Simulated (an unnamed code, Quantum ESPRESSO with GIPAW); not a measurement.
## 23Na and 1H NMR of NaH, calculated

Wanted: NMR shieldings for each site of NaH.

Main program and level: Quantum ESPRESSO with GIPAW 8.0dev (patched build); DFT, PBE, plane-wave PAW (pslibrary 1.0.0 recipes), scalar-relativistic, GIPAW; a patched development version of the program.

## (1) The starting structure

It takes space group Pm-3m (No. 221, cubic). The conventional cell has a = 2.955 Å, b = 2.955 Å, c = 2.955 Å, α = 90.00°, β = 90.00°, γ = 90.00°. Nearest to Na lie 8 H at 2.56 Å. Nearest to H lie 8 Na at 2.56 Å. Farther neighbours are not listed.

The cell is a computed entry of the Materials Project; it need not be the form that is stable at ambient conditions.

A relaxation of the atoms beforehand (Quantum ESPRESSO with GIPAW) moved none by more than 0.003 Å.

## (2) Ground state

GIPAW is a response on top of the ground state, so the wavefunctions come first. Their errors pass straight into the induced current, hence the tight threshold. No empty states are asked for: the response is solved without them. The mesh has a spacing of 0.27 Å⁻¹ at most. The PAW files were made with ld1.x from the pslibrary 1.0.0 recipes, with GIPAW reconstruction switched on.

The input, scf.in:

```
&control
  calculation = 'scf'
  prefix = 'x'
  outdir = './tmp/'
  pseudo_dir = './'
/
&system
  ibrav = 0
  nat = 2
  ntyp = 2
  ecutwfc = 75
  ecutrho = 450
  nbnd = 5
/
&electrons
  conv_thr = 1.0d-10
  mixing_beta = 0.7
  electron_maxstep = 100
/
ATOMIC_SPECIES
  Na 22.990 Na.pbe-spn-kjpaw_psl.1.0.0-gipaw.UPF
  H 1.008 H.pbe-kjpaw_psl.1.0.0-gipaw.UPF
CELL_PARAMETERS angstrom
  2.95512400 0.00000000 0.00000000
  0.00000000 2.95512400 0.00000000
  0.00000000 0.00000000 2.95512400
ATOMIC_POSITIONS crystal
  Na 0.00000000 0.00000000 0.00000000
  H 0.50000000 0.50000000 0.50000000
K_POINTS automatic
  8 8 8 1 1 1
```

The run is started by

```sh
$ mpirun -np 2 pw.x -nk 2 -in scf.in > scf.out
```

The log of the run:

```text
using ibrav=0 with symmetry is DISCOURAGED, use correct ibrav instead

     bravais-lattice index     =            0
     lattice parameter (alat)  =       5.5844  a.u.
     unit-cell volume          =     174.1501 (a.u.)^3
     number of atoms/cell      =            2
     number of atomic types    =            2
     number of electrons       =        10.00
     number of Kohn-Sham states=            5
     kinetic-energy cutoff     =      75.0000  Ry
     charge density cutoff     =     450.0000  Ry
     scf convergence threshold =      1.0E-10
     mixing beta               =       0.7000
     number of iterations used =            8  plain     mixing
     Exchange-correlation= SLA-PW-PBX-PBC
                           (   1   4   3   4   0   0   0)
[...]
Na                9.00    22.99000     Na( 1.00)
     H                 1.00     1.00800     H ( 1.00)

     48 Sym. Ops., with inversion, found
[...]
number of k points=    20
[...]
Dense  grid:    28113 G-vectors     FFT dimensions: (  40,  40,  40)

     Smooth grid:    15275 G-vectors     FFT dimensions: (  32,  32,  32)

     Initial potential from superposition of free atoms

     starting charge       9.9937, renormalised to      10.0000
     Starting wfcs are    6 randomized atomic wfcs

     Self-consistent Calculation

     iteration #  1     ecut=    75.00 Ry     beta= 0.70
     Davidson diagonalization with overlap
     ethr =  1.00E-02,  avg # of iterations =  1.1

     total energy              =    -110.37681303 Ry
     estimated scf accuracy    <       0.11714826 Ry

     iteration #  2     ecut=    75.00 Ry     beta= 0.70
     Davidson diagonalization with overlap
     ethr =  1.17E-03,  avg # of iterations =  3.5

     total energy              =    -110.41790170 Ry
     estimated scf accuracy    <       0.00399688 Ry

     iteration #  3     ecut=    75.00 Ry     beta= 0.70
     Davidson diagonalization with overlap
     ethr =  4.00E-05,  avg # of iterations =  4.0

     total energy              =    -110.42073454 Ry
     estimated scf accuracy    <       0.00040336 Ry

[...]
total energy              =    -110.42097242 Ry
[...]
iteration # 11     ecut=    75.00 Ry     beta= 0.70
     Davidson diagonalization with overlap
     ethr =  6.15E-11,  avg # of iterations =  3.8

     total energy              =    -110.42097243 Ry
     estimated scf accuracy    <          1.5E-10 Ry

     iteration # 12     ecut=    75.00 Ry     beta= 0.70
     Davidson diagonalization with overlap
     ethr =  1.47E-12,  avg # of iterations =  5.4

     End of self-consistent calculation
     [one-electron energies left out]

!    total energy              =    -110.42097243 Ry
     total all-electron energy =      -326.039397 Ry
     estimated scf accuracy    <          8.5E-12 Ry

     The total energy is the sum of the following terms:
     one-electron contribution =     -77.31776034 Ry
     hartree contribution      =      41.76075851 Ry
     xc contribution           =     -15.45674514 Ry
     ewald contribution        =     -44.24725053 Ry
     one-center paw contrib.   =     -15.15997492 Ry

     convergence has been achieved in  12 iterations
[...]
JOB DONE.
```

Elapsed: 3 s, on 2 MPI ranks of Arm Neoverse V2, shared host; peak memory 0.13 GiB; 5.8 s of CPU time.

It converged in 12 cycles to an estimated accuracy of 8e-12 Ry, on 20 irreducible k-points.

## (3) Magnetic response

The job finds the current that a weak uniform field induces (applied as a long wave, q_gipaw) and the field that this current makes at each nucleus. On atoms with p or d valence electrons much of the paramagnetic part arises close to the nucleus, where the PAW partial waves rebuild the true states. pawproj makes the reconstruction use the PAW data sets' own projectors.

The input, nmr.in:

```
&inputgipaw
  job = 'nmr'
  prefix = 'x'
  tmp_dir = './tmp/'
  restart_mode = 'from_scratch'
  verbosity = 'low'
  q_gipaw = 0.01
  spline_ps = .true.
  conv_threshold = 1.0d-14
  use_nmr_macroscopic_shape = .true.
  pawproj(1) = .true.
  pawproj(2) = .true.
/
```

The run is started by

```sh
$ mpirun -np 2 gipaw.x -nk 2 -in nmr.in > nmr.out
```

The log of the run:

```text
[banner, memory and clock lines left out]
[a note of our patched build left out]

     Parallelizing q-star over 1 images

     IMPORTANT: XC functional enforced from input :
     Exchange-correlation= PBE
                           (   1   4   3   4   0   0   0)
     Any further DFT definition will be discarded
     Please, verify this is what you really want
[...]
projs nearly linearly dependent: l=0  n1,n2= 1, 2  s=  0.99968852
[...]
alpha_pv=    104.8738 eV

     spline_ps is .false., expect some extrapolation errors

     q-space interpolation up to    90.00 Rydberg

     GIPAW job: nmr
     NMR macroscopic correction: yes
             0.6667          0.0000          0.0000
             0.0000          0.6667          0.0000
             0.0000          0.0000          0.6667
[...]
Computing the magnetic susceptibility     isolve=0    ethr=  0.1000E-13
     Starting from scratch
     k-point #    1 of    10      pool #  1    cpu time:       0.6
     cdiaghg: 1 of 15 basis vectors are nearly dependent and left out; further cases are not reported
[...]
cdiaghg: 1 of 11 basis vectors are nearly dependent and left out; further cases are not reported
     cdiaghg: 1 of 11 basis vectors are nearly dependent and left out; further cases are not reported
[...]
End of magnetic susceptibility calculation

     f-sum rule (1st term):
            -7.3092          0.0000          0.0000
             0.0000         -7.3092          0.0000
             0.0000          0.0000         -7.3092

     f-sum rule (2nd term):
            -0.3960          0.0000          0.0000
             0.0000         -0.3960          0.0000
             0.0000          0.0000         -0.3960

     f-sum rule (should be    -7.7083):
            -7.7052          0.0000          0.0000
             0.0000         -7.7052          0.0000
             0.0000          0.0000         -7.7052

[... susceptibilities left out ...]
     Contributions to the NMR chemical shifts: -------------------------------

     Macroscopic shape contribution in ppm:                    2.16
             2.1612         -0.0000         -0.0000
            -0.0000          2.1612         -0.0000
            -0.0000         -0.0000          2.1612

     Core contribution in ppm:

     Atom  1  Na  pos: (  0.000000  0.000000  0.000000)  core sigma:         377.27
     Atom  2  H   pos: (  0.500000  0.500000  0.500000)  core sigma:           0.00

     Bare contribution in ppm:

     Atom  1  Na  pos: (  0.000000  0.000000  0.000000)  bare sigma:         131.38
[...]
Atom  2  H   pos: (  0.500000  0.500000  0.500000)  bare sigma:          18.80
[...]
Diamagnetic contribution in ppm:

     Atom  1  Na  pos: (  0.000000  0.000000  0.000000)  dia sigma:         108.29
[...]
Atom  2  H   pos: (  0.500000  0.500000  0.500000)  dia sigma:           0.93
[...]
Paramagnetic contribution in ppm:

     Atom  1  Na  pos: (  0.000000  0.000000  0.000000)  para sigma:         630.09
[...]
Atom  2  H   pos: (  0.500000  0.500000  0.500000)  para sigma:           0.00
[...]
Paramagnetic US occ-occ contribution in ppm:

     Atom  1  Na  pos: (  0.000000  0.000000  0.000000)  para_oo sigma:          -2.12
[...]
Atom  2  H   pos: (  0.500000  0.500000  0.500000)  para_oo sigma:           0.00
[...]
Paramagnetic US L_R Q_R contribution in ppm:

     Atom  1  Na  pos: (  0.000000  0.000000  0.000000)  para_lq sigma:        -667.40
[...]
Atom  2  H   pos: (  0.500000  0.500000  0.500000)  para_lq sigma:           0.00
[...]
Total NMR chemical shifts in ppm: ---------------------------------------
     (adopting the Simpson convention for anisotropy and asymmetry)-----------

     Atom  1  Na  pos: (  0.000000  0.000000  0.000000)  Total sigma:         579.67
           579.6687         -0.0000         -0.0000
            -0.0000        579.6687         -0.0000
             0.0000          0.0000        579.6687

     Na      1    anisotropy:      0.00    eta:    0.0000
[...]
Atom  2  H   pos: (  0.500000  0.500000  0.500000)  Total sigma:          21.89
            21.8888         -0.0000          0.0000
            -0.0000         21.8888         -0.0000
             0.0000         -0.0000         21.8888

     H       2    anisotropy:      0.00    eta:    0.0000
[...]
```

Wall time 16 s (2 MPI ranks); peak memory 0.12 GiB; 31 s of CPU time.

The f-sum rule is met to 0.0031 of 7.7 (0.04 %). Converged shieldings require that this miss be small, but a small miss does not prove them.

From the symmetric part of each tensor, with principal values σ11 ≤ σ22 ≤ σ33: σ_iso is their mean, the span is σ33 − σ11 and the skew 3(σ_iso − σ22)/span. (gipaw.x prints an anisotropy in another convention.)

```tsv
site	atom no.	atoms in cell	σ_iso (ppm)	span (ppm)	skew
Na	1	1	577.5	0.0	-
H	2	1	19.73	0.00	-
```

The printed totals hold a macroscopic shape term of 2.2 ppm, which is taken off the shieldings here and below (some reference lines add a sphere's term back, as they say). It is the term of a spherical sample, from the valence susceptibility, a rough estimate, since the susceptibility converges slowly and lacks part of the PAW terms. Differences within the crystal don't depend on it, but shieldings of different compounds can't be compared to better than a few ppm without it.

Na and H sit on cubic site symmetry, where the tensor must be isotropic.

## (4) Sites, surroundings and shifts

Covalently bonded atoms count as neighbours within 1.18 times the sum of their radii. Otherwise a cation's neighbours lie within 1.2 times its shortest bond (1.3 for large cations, each anion's radius taken off where they differ), and an anion's are the cations that count it.

```tsv
site	atom no.	atoms in cell	surroundings	bonds (Å)	σ_iso (ppm)
Na	1	1	NaH8	2.559	577.5
H	2	1	bound to Na8	2.559	19.73
```

## (5) What the settings change

Each row names what was changed: another file of one element tests how much hangs on the way the file is built; the other centring of the mesh tests the sampling; another functional shows how far the paramagnetic term hangs on the exchange-correlation form; GIPAW's default projectors test the reconstruction.

Changes of σ_iso (ppm) against the run above (PBE, cutoffs 75 and 450 Ry, mesh 8×8×8, 37 s). Times are CPU times of pw.x and gipaw.x together, on 2 MPI ranks of Arm Neoverse V2, shared host; on a shared host they are rough.

```tsv
run	CPU time	f-sum miss	Na	H
file Na.pbe-spnl-kjpaw	33 s	0.0037	+3.2	-0.02
mesh through Γ	66 s	0.0066	-1.9	+0.05
Wu-Cohen	38 s	0.0038	+0.6	-0.50
GIPAW's own projectors	37 s	0.0031	-12.3	+0.00
```

The largest move is -12.3 ppm, on Na, from GIPAW's own projectors.

## (6) Outcome

| Item | Value |
| --- | --- |
| 23Na shielding without shape term | 577.5 ppm |
| 1H shielding without shape term | 19.73 ppm |

What this shows: 23Na has one site (NaH8), with isotropic shielding 577.5 ppm (shape term left out). A shift needs a reference, δ = σ_ref − σ, fixed on measured compounds; for 23Na of this kind at this level too few were at hand, or they scattered too widely about a line, so none is given. A finer mesh and a higher cutoff were not carried through on these files; the other centring of the mesh moves shieldings by 1.9 ppm at most, a guide to the sampling error. The largest change with the functional is 0.6 ppm in absolute shielding; part of that drops out once each functional has its own reference line. Hydrogen's values are less sure: the bulk susceptibility matters on its narrow scale, and it is treated as a fixed classical nucleus at 0 K. This build of gipaw.x prints that it is not audited and that its numbers are no references by themselves. It also reports spline_ps as false although the input sets it; why was not traced.

[Banner, clock, file and message-heading lines were taken out of the pw.x and gipaw.x logs.]

[Logs are printed without paths, hosts, clocks, repeated set-up lines and the standing remarks that a program may print on its own settings, such as how far it seeks lower states.]

[Hosts, paths, dates, database ids (printed as entryN), source tags and the programs' standing remarks are cut or masked in the printed files.]

[Where no reference line passes its bar on scatter, no shift is given, so a measured shift of this compound may stand uncompared.]
